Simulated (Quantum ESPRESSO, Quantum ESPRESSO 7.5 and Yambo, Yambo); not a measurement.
**Sb (buckled honeycomb monolayer): G0W0 with Yambo, start to end**

How does a plane-wave GW calculation on Sb (buckled honeycomb monolayer) run from the first input to the gap?

Method: PBE and many-body steps on it, plane waves, in Quantum ESPRESSO 7.5 and Yambo 5.3.0.

**What was measured.**

- Gap 2.21 eV: optical gap from PL emission peak; photoluminescence, 355 nm excitation; monolayer (antimonene on antimony oxide after hydrogen reduction) (“Ultrathin high-κ antimony oxide single crystals”, 2020, pmc:7237679).

Most raw output is cut from this account.

### 1. Set-up

The cell holds 2 atoms: 2 Sb. Its edges and angles: a = 4.127 Å, b = 4.127 Å, c = 14.000 Å, α = 90.0°, β = 90.0°, γ = 120.0°. Vacuum lies along c.

The structure was relaxed with PBE. The runs that relaxed it are not among those shown.

### 2. Ground state

This step: Quantum ESPRESSO 7.5; DFT, PBE with spin-orbit coupling, plane waves, norm-conserving pseudopotentials.

The ground-state density comes first.

Contents of pw.in:

```
&control
  calculation = 'scf'
  prefix = 'x'
  outdir = 'o'
  pseudo_dir = 'pseudo'
/
&system
  ibrav = 0
  nat = 2
  ntyp = 1
  ecutwfc = 88.0
  nbnd = 56
  force_symmorphic = .true.
  noncolin = .true.
  lspinorb = .true.
/
&electrons
  conv_thr = 1e-10
  electron_maxstep = 80
  mixing_beta = 0.5
/
ATOMIC_SPECIES
  Sb 121.76 Sb.upf
CELL_PARAMETERS angstrom
  4.1272254436 0.0000000001 0.0000000000
  -2.0636127219 3.5742820813 0.0000000000
  0.0000000000 0.0000000000 14.0000000000
ATOMIC_POSITIONS crystal
  Sb 0.3333333333 0.6666666667 0.4415848827
  Sb 0.6666666667 0.3333333333 0.5584151173
K_POINTS automatic
  9 9 1 0 0 0
```

On the command line:

```
OMP_NUM_THREADS=1 mpirun -n 4 pw.x -nk 4 -in pw.in > pw.out
```

Wall time 2.1 min (4 MPI ranks of Arm Neoverse V1, shared host); peak memory 2 GiB; 8.4 min of CPU time.

This step gave:

```
total energy               : -13764.8847 eV
gap                        : 1.041 eV
k of the valence top       : 0, 0, 0
k of the conduction bottom : 0, 0.3333, 0
least direct gap           : 1.249 eV
```

The gap is indirect, with the least direct gap 0.21 eV higher.

### 3. Bands along the symmetry lines

The cheap functional maps the bands first; the places of the edges decide which points the dearer methods must see.

Contents of pw.in:

```
&control
  calculation = 'bands'
  prefix = 'x'
  outdir = 'o'
  pseudo_dir = 'pseudo'
/
&system
  ibrav = 0
  nat = 2
  ntyp = 1
  ecutwfc = 88.0
  nbnd = 58
  force_symmorphic = .true.
  noncolin = .true.
  lspinorb = .true.
/
&electrons
  conv_thr = 1e-9
  electron_maxstep = 80
  diago_full_acc = .true.
  diago_thr_init = 5e-6
/
ATOMIC_SPECIES
  Sb 121.76 Sb.upf
CELL_PARAMETERS angstrom
  4.1272254436 0.0000000001 0.0000000000
  -2.0636127219 3.5742820813 0.0000000000
  0.0000000000 0.0000000000 14.0000000000
ATOMIC_POSITIONS crystal
  Sb 0.3333333333 0.6666666667 0.4415848827
  Sb 0.6666666667 0.3333333333 0.5584151173
K_POINTS crystal
  25
  0.00000000 0.00000000 0.00000000 1
  0.06250000 0.00000000 0.00000000 1
  0.12500000 0.00000000 0.00000000 1
  0.18750000 0.00000000 0.00000000 1
  0.25000000 0.00000000 0.00000000 1
  0.31250000 0.00000000 0.00000000 1
  0.37500000 0.00000000 0.00000000 1
  0.43750000 0.00000000 0.00000000 1
  0.50000000 0.00000000 0.00000000 1
  0.47916667 0.04166667 0.00000000 1
  0.45833333 0.08333333 0.00000000 1
  0.43750000 0.12500000 0.00000000 1
  0.41666666 0.16666666 0.00000000 1
  0.39583333 0.20833333 0.00000000 1
  0.37500000 0.25000000 0.00000000 1
  0.35416666 0.29166666 0.00000000 1
  0.33333333 0.33333333 0.00000000 1
  0.29166666 0.29166666 0.00000000 1
  0.25000000 0.25000000 0.00000000 1
  0.20833333 0.20833333 0.00000000 1
  0.16666666 0.16666666 0.00000000 1
  0.12500000 0.12500000 0.00000000 1
  0.08333333 0.08333333 0.00000000 1
  0.04166667 0.04166667 0.00000000 1
  0.00000000 0.00000000 0.00000000 1
```

Elapsed: 78 s, on 4 MPI ranks; peak memory 1.3 GiB; 5.2 min of CPU time.

Numbers from this step:

| Item | Value |
| --- | --- |
| gap | 1.024 eV |
| k of the valence top | 0, 0, 0 |
| k of the conduction bottom | 0.3125, 0, 0 |
| least direct gap | 1.249 eV |

The gap is 1.024 eV, −0.017 eV from the run before at this level.

The electronic bands at the labelled points (eV, zero at the top of the highest filled band):

```
  point  band 43  band 44  band 45  band 46  band 47  band 48  band 49  band 50
      Γ    -0.34    -0.34     0.00     0.00     1.25     1.25     2.31     2.31
halfway    -1.30    -1.30    -0.71    -0.71     1.10     1.10     3.09     3.09
      M    -1.99    -1.99    -1.54    -1.54     1.37     1.37     2.22     2.22
halfway    -2.37    -2.37    -1.69    -1.69     1.79     1.79     2.67     2.67
      K    -2.14    -2.14    -1.96    -1.96     1.27     1.27     3.25     3.25
halfway    -2.10    -2.10    -0.77    -0.77     1.91     1.91     2.47     2.47
      Γ    -0.34    -0.34     0.00     0.00     1.25     1.25     2.31     2.31
```

### 4. Empty states on the mesh, 6×6×1 mesh, 270 bands

The sums over transitions need many empty states on a uniform mesh; this step solves for them.

Contents of pw.in:

```
&control
  calculation = 'nscf'
  prefix = 'x'
  outdir = 'o'
  pseudo_dir = 'pseudo'
/
&system
  ibrav = 0
  nat = 2
  ntyp = 1
  ecutwfc = 88.0
  nbnd = 270
  force_symmorphic = .true.
  noncolin = .true.
  lspinorb = .true.
/
&electrons
  conv_thr = 1e-9
  electron_maxstep = 80
  diago_full_acc = .true.
  diago_thr_init = 5e-6
/
ATOMIC_SPECIES
  Sb 121.76 Sb.upf
CELL_PARAMETERS angstrom
  4.1272254436 0.0000000001 0.0000000000
  -2.0636127219 3.5742820813 0.0000000000
  0.0000000000 0.0000000000 14.0000000000
ATOMIC_POSITIONS crystal
  Sb 0.3333333333 0.6666666667 0.4415848827
  Sb 0.6666666667 0.3333333333 0.5584151173
K_POINTS automatic
  6 6 1 0 0 0
```

The job ended after 5.4 min (4 MPI ranks; peak memory 3.8 GiB; 22 min of CPU time).

This step gave:

```yaml
gap: 1.041 eV
k_of_the_valence_top: 0, 0, 0
k_of_the_conduction_bottom: 0, 0.3333, 0
least_direct_gap: 1.249 eV
k_points_computed: 7
lowest_point_of_the_top_converged_band_above_the_valence_top: 37.50 eV
```

On this mesh the gap is 1.041 eV.

### 5. Conversion and set-up

This step: Yambo 5.3.0; conversion and set-up on PBE with spin-orbit coupling, plane waves, norm-conserving pseudopotentials.

The states are converted to the many-body program's format and the q mesh is built.

On the command line:

```
(cd o/x.save; p2y > p2y.log; mv SAVE ../..); yambo > setup.log
```

### 6. Screening and self-energy, 6×6×1 mesh, 270 bands, screening to 108.8 eV

G0W0 replaces the xc potential by the self-energy, built once from these orbitals. Only a window of levels is corrected, while the sums run over the empty bands that the input names.

This step: G0W0 on PBE with spin-orbit coupling, plane waves, norm-conserving pseudopotentials.

Contents of gw3.in:

```
HF_and_locXC
gw0
dyson
ppa
em1d
rim_cut
rim_w
RandQpts= 3000000
RandGvec= 100 RL
CUTGeo= "slab z"
RandGvecW= 9 RL
EXXRLvcs= 88 Ry
VXCRLvcs= 352 Ry
Chimod= "HARTREE"
% BndsRnXp
 1 | 270 |
%
NGsBlkXp= 8 Ry
% LongDrXp
 1 | 1 | 0 |
%
% GbndRnge
 1 | 270 |
%
DysSolver= "n"
ExtendOut
PPAPntXp= 27.21138 eV
% QPkrange
 1 | 1 | 43 | 50 |
 3 | 3 | 43 | 50 |
%
```

On the command line:

```
OMP_NUM_THREADS=1 mpirun -n 4 yambo -F gw3.in -J gw3 -C gw3 > gw3.log
```

This step gave:

- G0W0 gap on the points computed: 1.794 eV
- starting gap on the mesh: 1.041 eV
- k of the valence top: 0, 0, 0
- k of the conduction bottom: 0, 0.3333, 0
- least direct G0W0 gap on the computed points: 2.244 eV
- Z at the valence top: 0.7279
- Z at the conduction bottom: 0.7308

The gap on the mesh goes from 1.04 eV to 1.79 eV, a correction of +0.75 eV.

Limits: finite bands, cutoff and mesh. v1 is the top filled band, c1 the lowest empty one. Levels before and after the correction, in eV, zero at the valence-band top of each column:

```
           conduction bottom  valence top
Kohn-Sham               1.04         0.00
     G0W0               1.79         0.00
```

```
                       level  energy (eV)
Kohn-Sham               Γ v3       -0.343
Kohn-Sham            Γ v2-v1        0.000
Kohn-Sham            Γ c1-c2        1.249
Kohn-Sham               Γ c3        2.307
Kohn-Sham     (0 0.333 0) v3       -1.619
Kohn-Sham  (0 0.333 0) v2-v1       -1.013
Kohn-Sham  (0 0.333 0) c1-c2        1.041
Kohn-Sham     (0 0.333 0) c3        2.813
     G0W0               Γ v3       -0.445
     G0W0            Γ v2-v1        0.000
     G0W0            Γ c1-c2        2.244
     G0W0               Γ c3        3.301
     G0W0     (0 0.333 0) v3       -1.745
     G0W0  (0 0.333 0) v2-v1       -1.192
     G0W0  (0 0.333 0) c1-c2        1.794
     G0W0     (0 0.333 0) c3        3.644
```

### 7. Where the time went

Times are wall times on the hardware named with each run, good to a factor of about two.

```
                          step     time  memory (GiB)
                  ground state  2.1 min           2.0
bands along the symmetry lines     78 s           1.3
      empty states on the mesh  5.4 min           3.8
```

### 8. What came out

```
PBE gap              : 1.02 eV, indirect
G0W0 gap on the mesh : 1.79 eV
GW settings          : 6×6×1 mesh, 270 bands, screening to 108.8 eV, Godby-Needs plasmon pole
known limits         : not at the basis limit
```

What this shows: G0W0 moves the gap on the mesh from 1.04 eV to 1.79 eV (+0.75 eV), with Z of 0.73 and 0.73 at the edges. Only 2 of the mesh's irreducible points were corrected, so a valley elsewhere could overtake. The dearest step here is «screening and self-energy». Against experiment, by G0W0@PBE: the direct gap of 2.24 eV lies +0.03 eV from the measured 2.21 eV (exciton, 2020). An exciton line or allowed optical edge lies below the quasiparticle gap by the binding energy; a forbidden edge can push the onset above it. The computed sheet is free-standing; a substrate or cover screens it further and lowers both gap and binding, while the exciton line moves little. The calculation has static nuclei and no excitons; a measured gap holds zero-point and thermal motion, which mostly lowers it. Bands and cutoff are finite, so the gap is not at the basis limit. The miss can reach some tenths of an eV and take either sign; the mesh is an error of its own. In the G0W0 run levels were corrected at 2 k points alone, so a gap called «on the mesh» is the least over those, and an edge elsewhere would be missed.

[Paths, hosts, dates, memory and timing lines, banners, echoed tables and standing remarks are left out of the program output.]

[Logs are printed without paths, hosts, clocks, repeated set-up lines and the standing remarks that a program may print on its own settings, such as how far it seeks lower states.]

[Runs of the session that timed out or met a known fault of the program may be left out.]

[Hosts, paths, dates, database ids (printed as entryN), source tags and the programs' standing remarks are cut or masked in the printed files.]
